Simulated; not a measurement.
## Charge state 0 of Mg_i (8-fold void) in MgO (Fm-3m)

How does the lattice of MgO (Fm-3m) respond to Mg_i (8-fold void) at charge 0, and which states lie at the filling edge? The model is a cell of 54 host atoms with 1 Mg put in.

Program: an electronic-structure code. Level of theory: plane-wave PAW DFT, r2SCAN; relaxation and single points of a defect supercell. Results are calculated unless marked as measured.

### 1. The structure

The cell holds 55 atoms: 28 Mg and 27 O. Cell: a = 8.919 Å, b = 8.919 Å, c = 8.919 Å, α = 60.0°, β = 60.0°, γ = 60.0°. It derives from MgO (space group Fm-3m). Nearest the centre at fractional (0.250, 0.250, 0.917): Mg55 at 0.00 Å, Mg25 at 1.82 Å, O2 at 1.82 Å, Mg19 at 1.82 Å, Mg7 at 1.82 Å, O12 at 1.82 Å, O24 at 1.82 Å, O6 at 1.82 Å.

As a file:

```xyz
55
Lattice="0.0000 6.3066 6.3066 6.3066 0.0000 6.3066 6.3066 6.3066 0.0000" Properties=species:S:1:pos:R:3 pbc="T T T"
Mg    0.0000    0.0000    0.0000
O     2.1022    2.1022    2.1022
Mg    2.1022    2.1022    0.0000
O     4.2044    4.2044    2.1022
Mg    4.2044    4.2044    0.0000
O     6.3066    6.3066    2.1022
Mg    2.1022    0.0000    2.1022
O     4.2044    2.1022    4.2044
Mg    4.2044    2.1022    2.1022
O     6.3066    4.2044    4.2044
Mg    6.3066    4.2044    2.1022
O     8.4088    6.3066    4.2044
Mg    4.2044    0.0000    4.2044
O     6.3066    2.1022    6.3066
Mg    6.3066    2.1022    4.2044
O     8.4088    4.2044    6.3066
Mg    8.4088    4.2044    4.2044
O    10.5110    6.3066    6.3066
Mg    0.0000    2.1022    2.1022
O     2.1022    4.2044    4.2044
Mg    2.1022    4.2044    2.1022
O     4.2044    6.3066    4.2044
Mg    4.2044    6.3066    2.1022
O     6.3066    8.4088    4.2044
Mg    2.1022    2.1022    4.2044
O     4.2044    4.2044    6.3066
Mg    4.2044    4.2044    4.2044
O     6.3066    6.3066    6.3066
Mg    6.3066    6.3066    4.2044
O     8.4088    8.4088    6.3066
Mg    4.2044    2.1022    6.3066
O     6.3066    4.2044    8.4088
Mg    6.3066    4.2044    6.3066
O     8.4088    6.3066    8.4088
Mg    8.4088    6.3066    6.3066
O    10.5110    8.4088    8.4088
Mg    0.0000    4.2044    4.2044
O     2.1022    6.3066    6.3066
Mg    2.1022    6.3066    4.2044
O     4.2044    8.4088    6.3066
Mg    4.2044    8.4088    4.2044
O     6.3066   10.5110    6.3066
Mg    2.1022    4.2044    6.3066
O     4.2044    6.3066    8.4088
Mg    4.2044    6.3066    6.3066
O     6.3066    8.4088    8.4088
Mg    6.3066    8.4088    6.3066
O     8.4088   10.5110    8.4088
Mg    4.2044    4.2044    8.4088
O     6.3066    6.3066   10.5110
Mg    6.3066    6.3066    8.4088
O     8.4088    8.4088   10.5110
Mg    8.4088    8.4088    8.4088
O    10.5110   10.5110   10.5110
Mg    7.3577    7.3577    3.1533
```

Screening for the image-charge correction: ε∞ = 3.23, ε0 = 10.09, from a response run on this crystal (DFPT, PBEsol) at that run's own cell.

The cell's shortest repeat is 8.9 Å.

### 2. Relaxation, r2SCAN

Each atom starts 0.05 Å or so off its site in a random direction: a symmetric start keeps its symmetry, and would miss off-centre moves and Jahn–Teller distortions. Forces are taken at one point at (¼, ¼, ¼).

q0.relax/input.yaml

```yaml
crystal:
  lattice:
    - [0.0, 2.10219755, 2.10219755]
    - [2.10219755, 0.0, 2.10219755]
    - [2.10219755, 2.10219755, 0.0]
  atoms:
    - { symbol: Mg, position: [0.0, 0.0, 0.0] }
    - { symbol: O, position: [0.5, 0.5, 0.5] }
  supercell: [3, 3, 3]
  defects: [{ interstitial: { symbol: Mg, position: [0.25, 0.25, 0.916667] } }]
basis:
  ecutwfc: 500
  xc_grid: 2
hamiltonian:
  xc: r2scan
kpoints:
  mp_grid: { grid: [1, 1, 1], shift: [0.25, 0.25, 0.25] }
scf:
  occupations: { method: fixed }
  max_iter: 60
output:
  forces: true
  charged_corrections: { epsilon: 3.23, static_epsilon: 10.09 }
relax:
  f_tol: 0.02
  max_steps: 80
  random_displacement: { amplitude: 0.05, seed: 1104 }
checkpoint:
  write: "../q0.relax.run"
  compress: false
  write_wavefunctions: true
  write_every: 100000
```

On the command line:

```sh
$ dft run input.yaml --threads 4 --pin off --max-ram 7536MiB --backend cpu --events-out ev --progress --plain --runs-dir out
```

Numbers of over 12 decimals in the logs are rounded to 6 here.

Log:

```text
[... repeated set-up lines and file paths are left out, and long positions are rounded to six places ...]
Engine: dft, aarch64-unknown-linux-gnu
Pseudopotentials: kind: paw
Pseudopotential: Mg, paw, valence charge 10, recommended cutoff 500 eV (meta_gga), Mg.paw
Pseudopotential: O, paw, valence charge 6, recommended cutoff 500 eV (meta_gga), O.paw
Functional definition: r2SCAN
  parameter k0 = 0.174
  parameter k1 = 0.065
  parameter a1 = 4.9479
  exchange = r2scan_x(k0 = k0, k1 = k1, a1 = a1)
  correlation = r2scan_c
Crystal: 55 atoms, lattice volume = 501.666 Å³
Basis set: ecut = 500 eV, 12675 PW (Γ), exchange–correlation on 144×144×144 points (8 copies of the dense FFT grid, shifted against one another)
Bands: 276, of which v1, the nominal top of the filled ones, is band 221 counted from 1 (220 counted from 0)
Symmetry: 1 space group operations
k-points: 1
Non-local potential: Mg, projectors of the file, l = 0: 3, l = 1: 2, l = 2: 1
Non-local potential: O, projectors of the file, l = 0: 2, l = 1: 2, l = 2: 1
PAW form: soft (Blöchl's): semilocal exchange-correlation on the pseudo side does not see the compensation charge
PAW frozen core: Mg, regenerated for the run's functional (the file was generated under x = pbe(κ = 0.804, μ = 0.219515), c = pbe(β = 0.066725))
PAW frozen core: O, regenerated for the run's functional (the file was generated under x = pbe(κ = 0.804, μ = 0.219515), c = pbe(β = 0.066725))
PAW one-centre angular grid: Mg, 302 points (default); XC on 224 Gauss nodes
PAW one-centre angular grid: O, 302 points (default); XC on 160 Gauss nodes
Initial density: superposition of atomic densities (neutral atoms: chi_scale 0, normalization atom), corrected by the library's trained network
Initial wavefunctions: pseudopotential atomic-orbital guess
Functional: x = r2scan, c = r2scan; τ floored in thin density (d = 2e-4 eV/Å³)
SCF iter   1: F=—  HF=-69357.729591 eV  |F-HF|=—  |Δ(HF+E_count)|=         —  Δρ=1.21e-2  dr2=1.09e0  dr2_τ=2.14e0  ethr=1.77e-3  ⟨swp⟩=5.0  Hψ=826  notcnv=0  defer=51
preconditioner: auto → Resta (q_TF=auto, 2.671 Å⁻¹)  ε∞=3.0  [insulator: Δε(μ)=1.845 eV  Ē_g=16.926 eV  n_scr=168 (ndim 8)  ℏωp=24.0 eV  f_vac=0.000  ε∞_Penn≈3.0]
SCF iter   2: F=—  HF=-69359.971733 eV  |F-HF|=—  |Δ(HF+E_count)|=    2.24e0  Δρ=5.96e-3  dr2=2.23e-1  dr2_τ=9.50e-3  ethr=2.47e-4  ⟨swp⟩=3.0  Hψ=412  notcnv=0  defer=53
SCF iter   3: F=—  HF=-69359.938363 eV  |F-HF|=—  |Δ(HF+E_count)|=   3.34e-2  Δρ=1.97e-3  dr2=9.96e-3  dr2_τ=1.78e-3  ethr=5.05e-5  ⟨swp⟩=4.0  Hψ=426  notcnv=0  defer=53
SCF iter   4: F=—  HF=-69359.938613 eV  |F-HF|=—  |Δ(HF+E_count)|=   2.50e-4  Δρ=7.60e-4  dr2=2.52e-3  dr2_τ=4.44e-4  ethr=2.25e-6  ⟨swp⟩=2.0  Hψ=499  notcnv=0  defer=53
SCF iter   5: F=—  HF=-69359.938147 eV  |F-HF|=—  |Δ(HF+E_count)|=   4.66e-4  Δρ=1.48e-4  dr2=9.50e-5  dr2_τ=7.74e-6  ethr=5.69e-7  ⟨swp⟩=2.0  Hψ=340  notcnv=0  defer=53
SCF iter   6: F=—  HF=-69359.938181 eV  |F-HF|=—  |Δ(HF+E_count)|=   3.44e-5  Δρ=5.58e-5  dr2=1.18e-5  dr2_τ=1.39e-6  ethr=2.26e-9  ⟨swp⟩=5.0  Hψ=1051  notcnv=0
SCF iter   7: F=-69359.938181 eV  HF=-69359.938181 eV  |F-HF|=2.15e-7  |Δ(HF+E_count)|=   3.77e-7  Δρ=1.83e-5  dr2=9.91e-7  dr2_τ=1.99e-7  ethr=2.26e-9  ⟨swp⟩=4.0  Hψ=757  notcnv=0
SCF 1 converged in 7 iterations: F = -69359.938181 eV  dr2 = 9.91e-7
  greatest PAW one-centre occupation: 1.001 electrons in one spin orbital (limit 2), on the Mg atom at site 54 (counted from 0), in its partial waves of l = 1
relax step   1: F+E_penalty+E_count = -69359.93818063 eV  Δ(F+E_penalty+E_count) = +0.000e0 eV  max|allowed force component| = 7.792e0 eV/Å  Δτ_max = 0.0000 Å  (7 SCF iters, dr2 threshold 1.00e-5 eV, accepted)
[... the SCF cycles and remarks between the steps are left out from here to the last step ...]
relax step   2: F+E_penalty+E_count = -69365.32405882 eV  Δ(F+E_penalty+E_count) = -5.386e0 eV  max|allowed force component| = 4.544e0 eV/Å  Δτ_max = 0.1541 Å  (6 SCF iters, dr2 threshold 1.00e-4 eV, accepted)
relax step   3: F+E_penalty+E_count = -69368.03643111 eV  Δ(F+E_penalty+E_count) = -2.712e0 eV  max|allowed force component| = 1.424e0 eV/Å  Δτ_max = 0.2000 Å  (6 SCF iters, dr2 threshold 1.00e-4 eV, accepted)
relax step   4: F+E_penalty+E_count = -69368.40586603 eV  Δ(F+E_penalty+E_count) = -3.694e-1 eV  max|allowed force component| = 3.283e-2 eV/Å  Δτ_max = 0.1150 Å  (6 SCF iters, dr2 threshold 1.00e-4 eV, accepted)
relax step   5: F+E_penalty+E_count = -69368.40586708 eV  Δ(F+E_penalty+E_count) = -1.057e-6 eV  max|allowed force component| = 3.296e-2 eV/Å  Δτ_max = 0.0000 Å  (3 SCF iters, accepted)
SCF iter   1: F=—  HF=-69368.405560 eV  |F-HF|=—  |Δ(HF+E_count)|=         —  Δρ=6.75e-4  dr2=1.23e-3  dr2_τ=8.66e-3  ethr=4.01e-6  ⟨swp⟩=5.0  Hψ=492  notcnv=0  defer=53
SCF iter   2: F=—  HF=-69368.405720 eV  |F-HF|=—  |Δ(HF+E_count)|=   1.60e-4  Δρ=3.44e-4  dr2=2.64e-4  dr2_τ=3.33e-5  ethr=2.79e-7  ⟨swp⟩=2.0  Hψ=518  notcnv=0  defer=53
SCF iter   3: F=—  HF=-69368.405819 eV  |F-HF|=—  |Δ(HF+E_count)|=   9.90e-5  Δρ=1.04e-4  dr2=3.62e-5  dr2_τ=7.20e-6  ethr=5.97e-8  ⟨swp⟩=2.0  Hψ=450  notcnv=0  defer=48
SCF iter   4: F=—  HF=-69368.406409 eV  |F-HF|=—  |Δ(HF+E_count)|=   5.91e-4  Δρ=2.35e-5  dr2=1.30e-6  dr2_τ=2.24e-7  ethr=8.19e-9  ⟨swp⟩=2.0  Hψ=450  notcnv=0  defer=47
SCF iter   5: F=—  HF=-69368.406411 eV  |F-HF|=—  |Δ(HF+E_count)|=   1.17e-6  Δρ=6.53e-6  dr2=1.35e-7  dr2_τ=2.04e-8  ethr=2.94e-10  ⟨swp⟩=2.0  Hψ=450  notcnv=0  defer=47
SCF iter   6: F=-69368.406411 eV  HF=-69368.406411 eV  |F-HF|=6.68e-9  |Δ(HF+E_count)|=   6.59e-8  Δρ=2.07e-6  dr2=1.51e-8  dr2_τ=2.45e-9  ethr=2.26e-11  ⟨swp⟩=4.0  Hψ=827  notcnv=0
SCF 6 converged in 6 iterations: F = -69368.406411 eV  dr2 = 1.51e-8
relax step   6: F+E_penalty+E_count = -69368.40641069 eV  Δ(F+E_penalty+E_count) = -5.436e-4 eV  max|allowed force component| = 6.626e-3 eV/Å  Δτ_max = 0.0112 Å  (6 SCF iters, accepted)
NSCF: frozen V_eff on 1 k-points
the band table was solved once a step of the walk had ended and its energy, with any forces and stress, was formed, with the checks that follow a solve (1130 applications of the Hamiltonian). They found nothing against the state; [...]
iter 1 solved again at ethr=3.42e-12 eV; its pass at ethr=3.10e-3 eV (dr2=1.51e-8 eV) is discarded
SCF iter   1: F=—  HF=-69368.406411 eV  |F-HF|=—  |Δ(HF+E_count)|=         —  Δρ=2.07e-6  dr2=1.51e-8  dr2_τ=2.45e-9  ethr=3.42e-12  ⟨swp⟩=1.0  Hψ=768  notcnv=0
SCF iter   2: F=-69368.406411 eV  HF=-69368.406411 eV  |F-HF|=1.16e-9  |Δ(HF+E_count)|=  7.28e-10  Δρ=6.21e-7  dr2=1.33e-9  dr2_τ=4.01e-10  ethr=3.41e-12  ⟨swp⟩=3.0  Hψ=610  notcnv=0
SCF 7 converged in 2 iterations: F = -69368.406411 eV  dr2 = 1.33e-9
NSCF: frozen V_eff on 1 k-points
the band table was solved once a step of the walk had ended and its energy, with any forces and stress, was formed, with the checks that follow a solve (800 applications of the Hamiltonian). They found nothing against the state; [...]
SCF converged after 2 iterations
Free energy (F): -69368.406411 eV
Harris-Foulkes:  -69368.406411 eV  (|F-HF|=1.16e-9)
Internal energy: -69368.406411 eV  (E = F + TS)
E sigma→0 (E₀):  -69368.406411 eV
Fermi energy:    13.947264 eV
--- Per-component energies (eV) ---
  E_band       = -8572.997217
  E_kinetic    = 7046.848552
  E_local      = -44451.641289  (includes V_loc(G=0)·N_el)
  E_nonlocal   = 3950.464246
  E_hartree    = 15439.589500
  E_xc         = -2829.628304
  E_vxc        = -4084.555896  (∫ρ·V_xc dr)
  E_paw        = -12602.188043  (= ΣΔE_a)
  E_vpaw       = -2177.065796  (= ΣTr[D̂ρ^β])
  E_aug_tail   = 0.027644  (compensation charges beyond the density's cutoff)
  E_vtau       = 263.746249  (kinetic-family band-sum trace: ∫τ·v_τ [+ j·A + Jᵃ·Aᵃ] dr)
  E_ewald      = -35920.282483
  E_core_change = -1.596233  (= ΣΔE_core)
  E_smearing   = -0.000000  (= −TS)
  E_closure    = 0.000000  (closes the sum)
  Σ components = -69368.406411   (vs F -69368.406411, Δ=0.00e0)
--- Forces (eV/Å), atoms counted from 1 ---
  atom   1  Mg     0.00220967     0.00040130    -0.00414966
  atom   2  O      0.00248247     0.00413507     0.00458898
  [... 3 atoms left out ...]
  atom   6  O     -0.00678751    -0.00617727    -0.00505038
  atom   7  Mg    -0.00008762    -0.00308231    -0.00170479
  [... 4 atoms left out ...]
  atom  12  O     -0.00076476     0.00266458    -0.00023305
  [... 6 atoms left out ...]
  atom  19  Mg    -0.00102922     0.00047713    -0.00099658
  atom  20  O     -0.00081443    -0.00574875    -0.00226716
  [... 3 atoms left out ...]
  atom  24  O      0.00620212    -0.00151019     0.00292901
  atom  25  Mg    -0.00049990     0.00035862    -0.00094849
  [... 3 atoms left out ...]
  atom  29  Mg    -0.00019147    -0.00237959    -0.00045992
  [... 25 atoms left out ...]
  atom  55  Mg     0.00134456     0.00274601     0.00434646
  max |Σ_I F_I| component: 8.92e-3 eV/Å
--- Band table (eV) ---
  k-point 0: bands = ["-67.4366", "-67.3601", "-67.3477", "-67.3466", [... 268 left out ...] "21.5949", "21.6438", "21.7877", "21.8767"]
--- Relaxed structure (6 steps of the walk, 6 accepted, 0 SCFs on fresh bases) ---
  F+E_penalty+E_count = -69368.40641069 eV   max|allowed force component| = 6.626e-3 eV/Å
  atoms:
    - { symbol: Mg, position: [-0.001733, -0.001283, 0.000543] }
    - { symbol: O, position: [0.164651, 0.165257, 0.171563] }
    [... 3 atoms left out ...]
    - { symbol: O, position: [0.164925, 0.165389, 0.832019] }
    - { symbol: Mg, position: [-0.057228, 0.352473, 0.019096] }
    [... 4 atoms left out ...]
    - { symbol: O, position: [0.164771, 0.505148, 0.831829] }
    [... 6 atoms left out ...]
    - { symbol: Mg, position: [0.352005, -0.056770, 0.019044] }
    - { symbol: O, position: [0.503327, 0.165163, 0.170326] }
    [... 3 atoms left out ...]
    - { symbol: O, position: [0.504688, 0.165128, 0.831745] }
    - { symbol: Mg, position: [0.352248, 0.352836, 0.019255] }
    [... 3 atoms left out ...]
    - { symbol: Mg, position: [0.352120, 0.352520, 0.609636] }
    [... 25 atoms left out ...]
    - { symbol: Mg, position: [0.249969, 0.250431, 0.916831] }
```

It took 58 s on 4 threads of Arm Neoverse V2, shared host; peak memory 1.5 GiB.

Step by step:

```tsv
step	energy less that of the first step (eV)	largest force component (eV/Å)
1	0.0000	7.7918
2	-5.3859	4.5438
3	-8.0982	1.4239
4	-8.4677	0.0328
5	-8.4677	0.0330
6	-8.4682	0.0066
```

The atoms that moved most (Å, from the sites as typed, ahead of the random displacement, the mean shift of all atoms taken out):

```tsv
atom	dx	dy	dz	length
Mg25	0.242	0.242	0.242	0.419
Mg29	-0.241	-0.240	0.240	0.416
Mg19	-0.240	0.239	-0.240	0.415
Mg7	0.239	-0.240	-0.240	0.415
O30	0.011	0.012	0.045	0.048
O8	0.046	0.011	0.011	0.048
O22	-0.045	-0.012	0.010	0.048
O20	0.012	0.045	0.012	0.048
```

The largest force component ends at 0.0066 eV/Å, within the tolerance of 0.02 eV/Å. The energy fell by 8.47 eV, counted from the randomly displaced start.

Neighbours of Mg55 at the end:

```tsv
atom	distance (Å)
O12	1.855
O24	1.855
O2	1.855
O6	1.856
Mg25	2.236
Mg29	2.237
Mg7	2.237
Mg19	2.237
```

[end of part 1 of 2]

[Logs are printed without paths, hosts, clocks, repeated set-up lines and the standing remarks that a program may print on its own settings, such as how far it seeks lower states.]

[Hosts, paths, dates, database ids (printed as entryN), source tags and the programs' standing remarks are cut or masked in the printed files.]

[A defect's name tells the site on which it was built; relaxed atoms can leave that site.]

[For some hosts the program warned that the k-mesh of the response run may be too coarse for force constants and the static dielectric constant; such warnings are not shown here.]
